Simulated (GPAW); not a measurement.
Entries from a set of simulations; values are calculated unless marked as measured.

```
A GW chain in GPAW: WO3 (P6/mmm)
1.0
     7.29800    0.00000    0.00000
    -3.64900    6.32025    0.00000
     0.00000    0.00000    3.89900
W O
3 9
Direct
  0.50000 0.00000 0.00000
  0.50000 0.50000 0.00000
  0.00000 0.50000 0.00000
  0.50000 0.00000 0.50000
  0.50000 0.50000 0.50000
  0.00000 0.50000 0.50000
  0.21200 0.42400 0.00000
  0.78800 0.21200 0.00000
  0.57600 0.78800 0.00000
  0.78800 0.57600 0.00000
  0.21200 0.78800 0.00000
  0.42400 0.21200 0.00000
# method: DFT, LDA, plane waves, PAW (and 1 further level or step)
# program: GPAW 26.7.0
# settings of one run: cutoff 600 eV, GPAW PAW setups 1.2.1 data release, 3×3×4 k-mesh, nbands 418
# cost: 4 runs, 10 min in all on 8 MPI ranks of AMD EPYC 7B13 (Zen 3), shared host (the runs of this entry)
# notes: The cell and positions come from the Crystallography Open Database and are kept as given unless a step says otherwise. Limits: no spin-orbit coupling. Bands and cutoff are finite, so the gap is not at the basis limit. The miss can reach some tenths of an eV and take either sign; the mesh is an error of its own. The 3×3×4 mesh is coarse for this cell, which bears on the long-range parts of exchange and screening.
# LDA gap: 0.48 eV, indirect
# G0W0 gap on the mesh: 1.47 eV
# GW settings: 3×3×4 mesh, 408 bands, screening to 100 eV, Godby-Needs plasmon pole
# known limits: not at the basis limit; no spin-orbit coupling; coarse k mesh
```

[Paths, hosts, dates, memory and timing lines, banners, echoed tables and standing remarks are left out of the program output.]

[Logs are printed without paths, hosts, clocks, repeated set-up lines and the standing remarks that a program may print on its own settings, such as how far it seeks lower states.]

[Runs of the session that timed out or met a known fault of the program may be left out.]

[Hosts, paths, dates, database ids (printed as entryN), source tags and the programs' standing remarks are cut or masked in the printed files.]
